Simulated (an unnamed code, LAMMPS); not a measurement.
## A frame of Ca2+ TFSI- in fluoroethylene carbonate and trimethyl phosphate from 350 K (143 atoms): where an added charge goes

Does an extra electron or hole in a frame of Ca2+ TFSI- in fluoroethylene carbonate and trimethyl phosphate from 350 K (143 atoms) stay spread out, or do the atoms trap it?

Calculated with the unnamed code; Kohn-Sham DFT, PBE+D3(BJ), PAW (set soft_2), plane waves.

## (1) The structure

The cell holds 143 atoms: 26 C, 37 O, 3 P, 36 H, 4 N, 8 S, 27 F and 2 Ca. Its edges and angles: a = 12.476 Å, b = 12.476 Å, c = 12.476 Å, α = 90.0°, β = 90.0°, γ = 90.0°. 3 fluoroethylene carbonate, 3 trimethyl phosphate, 2 Ca2+, 4 TFSI- placed at random, at 1.66 g/cm³; overlaps pushed apart, then 10 ps at 550 K with divalent ions of Li, Roberts, Chakravorty and Merz (J. Chem. Theory Comput. 9, 2733 (2013)); MMFF94 bonds, angles, torsions, charges and radii (Halgren, J. Comput. Chem. 17, 490 (1996)) in harmonic and 12-6 forms; charges of ions scaled by 0.8. Snapshot after 30 ps at 350 K and fixed volume.

Limits known from the start: The network of contacts between molecules at the start is that of the classical potential that made the cell, and needn't be the one that DFT or experiment would give. Only the Γ point is sampled, in a cell whose shortest periodic width is 12 Å. The liquid is relaxed first, so the results are those of a frozen frame at zero temperature.

## (2) Single point at the start

A single point comes first, to see the forces before anything moves.

input.yaml

```yaml
crystal:
  lattice:
    - [12.47633, 0.0, 0.0]
    - [0.0, 12.47633, 0.0]
    - [0.0, 0.0, 12.47633]
  atoms:
    - { symbol: C, position: [0.75634, 0.11465, 0.76962] }
    - { symbol: O, position: [0.80126, 0.03153, 0.8283] }
    - { symbol: P, position: [0.93065, 0.05229, 0.83937] }
    - { symbol: O, position: [0.9876, 0.09424, 0.73898] }
    - { symbol: O, position: [0.97128, 0.93885, 0.87946] }
    - { symbol: C, position: [0.89713, 0.84894, 0.87489] }
    - { symbol: O, position: [0.9358, 0.13946, 0.9385] }
    - { symbol: C, position: [0.91486, 0.1, 0.0397] }
    - { symbol: H, position: [0.78511, 0.12558, 0.68775] }
    - { symbol: H, position: [0.67298, 0.10765, 0.76976] }
    - { symbol: H, position: [0.77459, 0.18992, 0.81269] }
    - { symbol: H, position: [0.85357, 0.83415, 0.80104] }
    - { symbol: H, position: [0.94702, 0.77771, 0.89097] }
    - { symbol: H, position: [0.84112, 0.8649, 0.93906] }
    - { symbol: H, position: [0.84778, 0.1491, 0.06686] }
    - { symbol: H, position: [0.89804, 0.01529, 0.04761] }
    - { symbol: H, position: [0.9837, 0.12802, 0.08581] }
    - { symbol: C, position: [0.07437, 0.42294, 0.9408] }
    - { symbol: O, position: [0.18733, 0.41463, 0.93444] }
    - { symbol: P, position: [0.24582, 0.36223, 0.83257] }
    - { symbol: O, position: [0.36606, 0.36128, 0.8429] }
    - { symbol: O, position: [0.21005, 0.4322, 0.73099] }
    - { symbol: C, position: [0.24815, 0.53616, 0.72481] }
    - { symbol: O, position: [0.19431, 0.2442, 0.81714] }
    - { symbol: C, position: [0.21992, 0.17654, 0.90316] }
    - { symbol: H, position: [0.03629, 0.34414, 0.93474] }
    - { symbol: H, position: [0.05043, 0.45967, 0.01674] }
    - { symbol: H, position: [0.03843, 0.47345, 0.88594] }
    - { symbol: H, position: [0.29287, 0.55428, 0.80031] }
    - { symbol: H, position: [0.30258, 0.54274, 0.6601] }
    - { symbol: H, position: [0.18673, 0.59544, 0.70871] }
    - { symbol: H, position: [0.24714, 0.09321, 0.88581] }
    [... 105 atom lines left out ...]
    - { symbol: O, position: [0.39377, 0.87282, 0.68644] }
    - { symbol: H, position: [0.49388, 0.9848, 0.75644] }
    - { symbol: H, position: [0.62706, 0.95834, 0.6396] }
    - { symbol: H, position: [0.64392, 0.84091, 0.70653] }
    - { symbol: Ca, position: [0.09416, 0.16163, 0.59859] }
    - { symbol: Ca, position: [0.33444, 0.8478, 0.32889] }
kpoints:
  mp_grid: { grid: [1, 1, 1] }
hamiltonian:
  xc: pbe
  dispersion: d3bj
scf:
  occupations: { method: fixed }
output:
  forces: true
```

The run is started by

```bash
$ dft run input.yaml --threads 4 --pin off --max-ram 8192MiB --backend cpu --events-out ev --progress --plain --runs-dir out
```

Numbers of over 12 decimals in the logs are rounded to 6 here.

The log of the run:

```text
Engine: dft, x86_64-unknown-linux-gnu
Pseudopotentials: kind: paw
Pseudopotential: C, paw, valence charge 4, recommended cutoff 420 eV (normal), C.paw
Pseudopotential: O, paw, valence charge 6, recommended cutoff 420 eV (normal), O.paw
Pseudopotential: P, paw, valence charge 5, recommended cutoff 420 eV (normal), P.paw
Pseudopotential: H, paw, valence charge 1, recommended cutoff 420 eV (normal), H.paw
Pseudopotential: N, paw, valence charge 5, recommended cutoff 420 eV (normal), N.paw
Pseudopotential: S, paw, valence charge 6, recommended cutoff 420 eV (normal), S.paw
Pseudopotential: F, paw, valence charge 7, recommended cutoff 420 eV (normal), F.paw
Pseudopotential: Ca, paw, valence charge 10, recommended cutoff 420 eV (normal), Ca.paw
[... 5 lines on functional and potentials left out ...]
Crystal: 143 atoms, lattice volume = 1942.051 Å³
Basis set: ecut = 420 eV, 37993 PW (Γ), exchange–correlation on 180×180×180 points (8 copies of the dense FFT grid, shifted against one another)
Bands: 470, of which v1, the nominal top of the filled ones, is band 327 counted from 1 (326 counted from 0)
Symmetry: 1 space group operations
Space group: P1 (ITA 1), of the structure as read, at distance tolerance 1.2e-4 Å
k-points: 1
[... 17 lines on functional and potentials left out ...]
Initial density: superposition of atomic densities (neutral atoms: chi_scale 0, normalization atom), corrected by the library's trained network
Initial wavefunctions: pseudopotential atomic-orbital guess
Functional: x = pbe(κ = 0.804, μ = 0.219515), c = pbe(β = 0.066725)
SCF iter   1: F=—  HF=-64544.448754 eV  |F-HF|=—  |Δ(HF+E_count)|=         —  Δρ=5.94e-3  dr2=9.68e-1  ethr=1.77e-3  ⟨swp⟩=6.0  Hψ=1603  notcnv=0  defer=140
preconditioner: auto → Resta (q_TF=auto, 2.276 Å⁻¹)  ε∞=2.5  [insulator: Δε(μ)=4.617 eV  Ē_g=17.105 eV  n_scr=388 (ndim 8)  ℏωp=21.2 eV  f_vac=0.323  ε∞_Penn≈2.5]
SCF iter   2: F=—  HF=-64544.149105 eV  |F-HF|=—  |Δ(HF+E_count)|=   3.00e-1  Δρ=3.02e-3  dr2=2.37e-1  ethr=1.48e-4  ⟨swp⟩=3.0  Hψ=735  notcnv=0  defer=141
SCF iter   3: F=—  HF=-64544.108292 eV  |F-HF|=—  |Δ(HF+E_count)|=   4.08e-2  Δρ=1.71e-3  dr2=8.32e-2  ethr=3.62e-5  ⟨swp⟩=5.0  Hψ=636  notcnv=0  defer=99
automatic band count: iteration 3 solves 428 bands in place of 470: the levels show a gap, and the empty bands left out lie too high to hold charge; the band table lists the bands solved (type scf.n_extra_bands for more)
SCF iter   4: F=—  HF=-64544.084918 eV  |F-HF|=—  |Δ(HF+E_count)|=   2.34e-2  Δρ=6.59e-4  dr2=1.21e-2  ethr=1.27e-5  ⟨swp⟩=4.0  Hψ=703  notcnv=0  defer=99
SCF iter   5: F=—  HF=-64544.081451 eV  |F-HF|=—  |Δ(HF+E_count)|=   3.47e-3  Δρ=3.79e-4  dr2=2.91e-3  ethr=1.86e-6  ⟨swp⟩=3.0  Hψ=694  notcnv=0  defer=99
SCF iter   6: F=—  HF=-64544.080717 eV  |F-HF|=—  |Δ(HF+E_count)|=   7.35e-4  Δρ=1.16e-4  dr2=2.67e-4  ethr=4.45e-7  ⟨swp⟩=2.0  Hψ=656  notcnv=0  defer=99
SCF iter   7: F=—  HF=-64544.080667 eV  |F-HF|=—  |Δ(HF+E_count)|=   4.91e-5  Δρ=4.74e-5  dr2=4.46e-5  ethr=4.09e-8  ⟨swp⟩=3.0  Hψ=679  notcnv=0  defer=99
SCF iter   8: F=—  HF=-64544.085409 eV  |F-HF|=—  |Δ(HF+E_count)|=   4.74e-3  Δρ=2.66e-5  dr2=1.28e-5  ethr=6.82e-9  ⟨swp⟩=3.0  Hψ=725  notcnv=0  defer=99
SCF iter   9: F=—  HF=-64544.085407 eV  |F-HF|=—  |Δ(HF+E_count)|=   2.44e-6  Δρ=6.96e-6  dr2=1.13e-6  ethr=1.96e-9  ⟨swp⟩=3.0  Hψ=661  notcnv=0  defer=99
SCF iter  10: F=—  HF=-64544.085406 eV  |F-HF|=—  |Δ(HF+E_count)|=   1.82e-7  Δρ=3.82e-6  dr2=2.92e-7  ethr=1.73e-10  ⟨swp⟩=3.0  Hψ=681  notcnv=0  defer=99
SCF iter  11: F=-64544.085406 eV  HF=-64544.085406 eV  |F-HF|=3.99e-8  |Δ(HF+E_count)|=   7.17e-8  Δρ=1.64e-6  dr2=5.50e-8  ethr=1.53e-11  ⟨swp⟩=5.0  Hψ=1402  notcnv=0
SCF 1 converged in 11 iterations: F = -64544.085406 eV  dr2 = 5.50e-8
  greatest PAW one-centre occupation: 0.995 electrons in one spin orbital (limit 2), on the Ca atom at site 141 (counted from 0), in its partial waves of l = 0
SCF converged after 11 iterations
Free energy (F): -64544.085406 eV
Harris-Foulkes:  -64544.085406 eV  (|F-HF|=3.99e-8)
Internal energy: -64544.085406 eV  (E = F + TS)
E sigma→0 (E₀):  -64544.085406 eV
Fermi energy:    0.255588 eV
--- Per-component energies (eV) ---
  E_band       = -6158.313873
  E_kinetic    = 17185.201102
  E_local      = -70041.735708  (includes V_loc(G=0)·N_el)
  E_nonlocal   = 5129.981633
  E_hartree    = 27436.638993
  E_xc         = -7915.104669
  E_vxc        = -9716.571116  (∫ρ·V_xc dr)
  E_paw        = -22611.157884  (= ΣΔE_a)
  E_vpaw       = -3588.561978  (= ΣTr[D̂ρ^β])
  E_aug_tail   = 0.097193  (compensation charges beyond the density's cutoff)
  E_ewald      = -13719.161872
  E_disp       = -8.844193  (pairwise vdW)
  E_smearing   = -0.000000  (= −TS)
  E_closure    = 0.000000  (closes the sum)
  Σ components = -64544.085406   (vs F -64544.085406, Δ=0.00e0)
--- Forces (eV/Å), atoms counted from 1 ---
  atom   1  C      0.48489252     2.79359110    -0.01588094
  atom   2  O      2.22292488    -1.15058983     0.13167486
  atom   3  P     -0.10833009     0.97513112    -0.96451241
  atom   4  O     -0.61311456    -0.26479455     2.27260324
  atom   5  O     -0.02954850     0.58949898    -0.67883939
  atom   6  C      0.48526729    -0.78206672     0.91706303
  atom   7  O      1.04322602    -1.14893716    -4.03107725
  atom   8  C     -0.31910141     1.35937069     2.09498461
  atom   9  H      0.14722266    -0.37913865    -0.01032750
  atom  10  H     -1.93221380    -0.38980960    -0.00963808
  atom  11  H     -0.24637356     0.09021905    -0.34287010
  atom  12  H      0.13280181     0.53223597    -0.46753036
  atom  13  H     -0.17208236     0.25241532     0.12429203
  atom  14  H     -0.50398616    -0.49033320     0.29723508
[...]
atom 142  Ca    -0.12334047     0.53451919     0.33836674
  atom 143  Ca    -0.48126402    -0.48863464     0.00455589
  max |Σ_I F_I| component: 1.55e-4 eV/Å
```

Elapsed: 24 s, on 4 threads of Intel Xeon Platinum 8175M at 2.50GHz (Skylake/Cascade Lake), shared host; peak memory 2.7 GiB.

The r.m.s. force at the start is 1.1 eV/Å.

(Part 1 of 4 ends here.)

[Logs are printed without paths, hosts, clocks, repeated set-up lines and the standing remarks that a program may print on its own settings, such as how far it seeks lower states.]

[Hosts, paths, dates, database ids (printed as entryN), source tags and the programs' standing remarks are cut or masked in the printed files.]

[The MMFF94 radii named for the starting cell were scaled by 0.96; in molecules described by MMFF94, hydrogen bound to N, O or S took a small fixed 12-6 site in their place.]
